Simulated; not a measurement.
# Ga: optical spectrum from first principles, part 2 of 2

Aim: the dielectric function of Ga, and the optical constants that follow from it.

DFT, PBE, plane-wave PAW, default files, scalar-relativistic, independent-particle optical response without local fields.

So far. Step 2 (Ground state and bands): There are states at the Fermi level within the smearing, so the occupations stay smeared and the carriers get a Drude term. The cell is left with a pressure of 1.9 GPa and forces up to 0.09 eV/Å, as it stands unrelaxed at this level.

## Step 3: Spectrum (continued)

Re ε against photon energy:

| photon energy (eV) | E ∥ x | E ∥ y | E ∥ z |
| --- | --- | --- | --- |
| 0.5 | -278 | 3.83 | -64.3 |
| 1.0 | -80.0 | 30.6 | 13.3 |
| 1.5 | -32.8 | 26.8 | 13.7 |
| 2.0 | -16.8 | 16.6 | 0.888 |
| 2.5 | -29.7 | -23.2 | -32.5 |
| 3.0 | -20.0 | -17.3 | -21.0 |
| 3.5 | -15.3 | -15.5 | -17.0 |
| 4.0 | -12.2 | -12.2 | -12.9 |
| 4.5 | -9.77 | -10.1 | -10.4 |
| 5.0 | -7.73 | -8.33 | -8.19 |
| 5.5 | -6.23 | -6.69 | -6.57 |
| 6.0 | -5.06 | -5.33 | -5.35 |
| 6.5 | -4.17 | -4.40 | -4.42 |
| 7.0 | -3.43 | -3.72 | -3.62 |
| 7.5 | -2.78 | -3.03 | -2.93 |
| 8.0 | -2.27 | -2.48 | -2.45 |
| 8.5 | -1.87 | -2.03 | -2.03 |
| 9.0 | -1.59 | -1.71 | -1.68 |
| 9.5 | -1.31 | -1.42 | -1.37 |
| 10.0 | -1.05 | -1.18 | -1.11 |
| 10.5 | -0.803 | -0.921 | -0.865 |
| 11.0 | -0.607 | -0.731 | -0.650 |
| 11.5 | -0.436 | -0.558 | -0.479 |
| 12.0 | -0.293 | -0.381 | -0.324 |
| 12.5 | -0.158 | -0.228 | -0.177 |
| 13.0 | -0.0332 | -0.0869 | -0.0438 |
| 13.5 | 0.0804 | 0.0375 | 0.0756 |
| 14.0 | 0.192 | 0.157 | 0.188 |
| 14.5 | 0.321 | 0.312 | 0.336 |
| 15.0 | 0.428 | 0.423 | 0.445 |
| 15.5 | 0.500 | 0.459 | 0.463 |
| 16.0 | 0.452 | 0.416 | 0.438 |
| 16.5 | 0.435 | 0.414 | 0.430 |
| 17.0 | 0.522 | 0.487 | 0.492 |
| 17.5 | 0.555 | 0.518 | 0.511 |
| 18.0 | 0.561 | 0.533 | 0.529 |
| 18.5 | 0.577 | 0.547 | 0.573 |
| 19.0 | 0.613 | 0.572 | 0.606 |
| 19.5 | 0.618 | 0.581 | 0.615 |
| 20.0 | 0.603 | 0.584 | 0.608 |

Refractive index n and extinction k against photon energy:

| photon energy (eV) | n, E ∥ x | k, E ∥ x | n, E ∥ y | k, E ∥ y |
| --- | --- | --- | --- | --- |
| 1 | 2.57 | 9.30 | 6.22 | 2.84 |
| 2 | 3.74 | 5.55 | 6.94 | 5.61 |
| 3 | 1.16 | 4.62 | 2.30 | 4.75 |
| 4 | 0.714 | 3.56 | 1.19 | 3.69 |
| 5 | 0.421 | 2.81 | 0.723 | 2.98 |
| 6 | 0.282 | 2.27 | 0.470 | 2.36 |
| 7 | 0.199 | 1.86 | 0.341 | 1.96 |
| 8 | 0.163 | 1.52 | 0.254 | 1.59 |
| 9 | 0.148 | 1.27 | 0.226 | 1.33 |
| 10 | 0.103 | 1.03 | 0.181 | 1.10 |
| 11 | 0.0995 | 0.786 | 0.164 | 0.870 |
| 12 | 0.117 | 0.554 | 0.138 | 0.633 |
| 13 | 0.192 | 0.265 | 0.187 | 0.349 |
| 14 | 0.449 | 0.0972 | 0.417 | 0.129 |
| 15 | 0.664 | 0.114 | 0.669 | 0.155 |
| 16 | 0.705 | 0.212 | 0.688 | 0.237 |
| 17 | 0.738 | 0.148 | 0.720 | 0.176 |
| 18 | 0.767 | 0.166 | 0.752 | 0.178 |
| 19 | 0.799 | 0.159 | 0.776 | 0.173 |
| 20 | 0.792 | 0.157 | 0.780 | 0.154 |

Table of reflectivity at normal incidence by photon energy; read off at these points:

| photon energy (eV) | E ∥ x (%) | E ∥ y (%) | E ∥ z (%) |
| --- | --- | --- | --- |
| 1.0 | 89.7 | 58.6 | 64.4 |
| 2.0 | 71.9 | 70.6 | 72.7 |
| 2.3 | 80.5 | 77.4 | 79.3 |
| 3.0 | 82.2 | 72.5 | 77.9 |
| 4.0 | 81.7 | 74.2 | 79.3 |
| 5.0 | 83.0 | 75.5 | 80.0 |
| 6.0 | 83.4 | 75.6 | 80.1 |
| 7.0 | 83.8 | 75.8 | 80.7 |
| 7.2 | 83.9 | 76.4 | 80.7 |
| 8.0 | 82.2 | 75.3 | 79.0 |
| 9.0 | 79.8 | 72.3 | 78.6 |
| 10.0 | 81.9 | 72.3 | 79.0 |
| 11.0 | 78.2 | 68.9 | 76.3 |
| 12.0 | 69.8 | 67.5 | 70.2 |
| 13.0 | 48.4 | 51.1 | 49.1 |
| 14.0 | 14.9 | 17.6 | 15.1 |
| 15.0 | 4.53 | 4.77 | 4.28 |
| 16.0 | 4.47 | 5.30 | 4.81 |
| 17.0 | 2.98 | 3.66 | 3.61 |
| 18.0 | 2.59 | 3.01 | 2.98 |
| 19.0 | 2.02 | 2.52 | 2.07 |
| 20.0 | 2.10 | 2.27 | 2.01 |

The loss function −Im 1/ε at q → 0 has structure finer than the step of the table below, so its rows give means over 1 eV, whole bins alone (the curve runs from 0.3 to 20 eV). Peaks (eV: height): E ∥ x 13.2: 10.0; E ∥ y 13.3: 8.20; E ∥ z 13.2: 9.41.

The loss function −Im 1/ε at q → 0 by energy loss; means over each step:

| energy loss (eV) | E ∥ x | E ∥ y | E ∥ z |
| --- | --- | --- | --- |
| 1 | 0.00641 | 0.0188 | 0.0204 |
| 2 | 0.0195 | 0.0149 | 0.0150 |
| 3 | 0.0201 | 0.0272 | 0.0219 |
| 4 | 0.0290 | 0.0387 | 0.0320 |
| 5 | 0.0363 | 0.0491 | 0.0414 |
| 6 | 0.0475 | 0.0659 | 0.0548 |
| 7 | 0.0611 | 0.0860 | 0.0705 |
| 8 | 0.0941 | 0.123 | 0.101 |
| 9 | 0.142 | 0.182 | 0.142 |
| 10 | 0.194 | 0.264 | 0.212 |
| 11 | 0.430 | 0.465 | 0.423 |
| 12 | 1.45 | 1.10 | 1.27 |
| 13 | 7.18 | 5.29 | 6.64 |
| 14 | 2.43 | 3.45 | 2.59 |
| 15 | 0.741 | 0.934 | 0.837 |
| 16 | 0.971 | 1.13 | 1.06 |
| 17 | 0.741 | 0.878 | 0.872 |
| 18 | 0.673 | 0.761 | 0.709 |
| 19 | 0.593 | 0.675 | 0.583 |

Optical constants at common wavelengths, from n + ik = √ε:

| wavelength (nm) | n x | k x | R (%) x | 1/α x | n y | k y | R (%) y | 1/α y |
| --- | --- | --- | --- | --- | --- | --- | --- | --- |
| 1550 | 3.03 | 11.400 | 91.7 | 11 nm | 5.72 | 2.860 | 57.1 | 43 nm |
| 1064 | 2.40 | 8.022 | 87.3 | 11 nm | 6.26 | 3.176 | 60.1 | 27 nm |
| 633 | 3.69 | 5.306 | 70.6 | 9.5 nm | 7.05 | 5.111 | 69.0 | 9.9 nm |
| 532 | 2.28 | 6.069 | 80.8 | 7.0 nm | 3.46 | 6.391 | 77.2 | 6.6 nm |
| 450 | 1.31 | 5.113 | 83.4 | 7.0 nm | 2.55 | 4.976 | 72.7 | 7.2 nm |
| 308 | 0.70 | 3.539 | 81.7 | 6.9 nm | 1.17 | 3.668 | 74.2 | 6.7 nm |
| 193 | 0.25 | 2.086 | 83.1 | 7.4 nm | 0.41 | 2.170 | 75.3 | 7.1 nm |

A polished face would reflect 77 % of daylight and look near white (CIE x = 0.305, y = 0.330 under D65).

## Step 4: Outcome

```json
{
 "gap on the path": "0 eV",
 "main peak of the optical conductivity above 1 eV, first axis": "2.08 eV",
 "Drude plasma energy, first axis": "8.40 eV",
 "centre of weight of the strongest loss peak in the window, first axis": "13.2 eV"
}
```

In words: At this level (PBE, independent particles) Ga is a metal with a Drude plasma energy of 8.4 eV along x, 3.1 eV along y and 5.3 eV along z; it reflects 80 % at 550 nm for E ∥ x. Along x the bare Drude plasma energy is 8.4 eV; Re ε first rises through zero at 13.14 eV, higher, since interband strength adds to the carriers'. The strongest loss structure up to 20 eV has its centre of weight at 13.2 eV; a free-electron gas of the 18.7 electrons in the f-sum would put its plasmon at 18.1 eV. A polished face would reflect 77 % of daylight and look near white (CIE x = 0.305, y = 0.330 under D65). In the base run ε includes the program's bounded estimate of what the bands above those summed add. The carriers' damping of 0.03 eV is typed, not computed; at 0.8 eV the carriers give 6 % of Im ε along the first axis; the rest comes from the sum over bands, which at low energy also holds close bands and the noise of the mesh. The Fermi-Dirac width of 0.05 eV acts as an electron temperature of 580 K in the carriers' term. Besides steps told in other documents, this task had 1 step that ran out of time; those not told in a step above aren't shown.

Measured cost of this study's runs, whether or not they are used above (PBE, Ga, 4 atoms, cutoff 420 eV), all on 4 threads of Arm Neoverse V1, shared host:

| run | k-mesh | dense mesh | wall time |
| --- | --- | --- | --- |
| SCF and bands | 6×6×5 | – | 3.4 s |
| SCF and optical response | 8×8×7 | 10×10×8 | 4.2 min |

[Logs are printed without paths, hosts, clocks, repeated set-up lines and the standing remarks that a program may print on its own settings, such as how far it seeks lower states.]

[Hosts, paths, dates, database ids (printed as entryN), source tags and the programs' standing remarks are cut or masked in the printed files.]
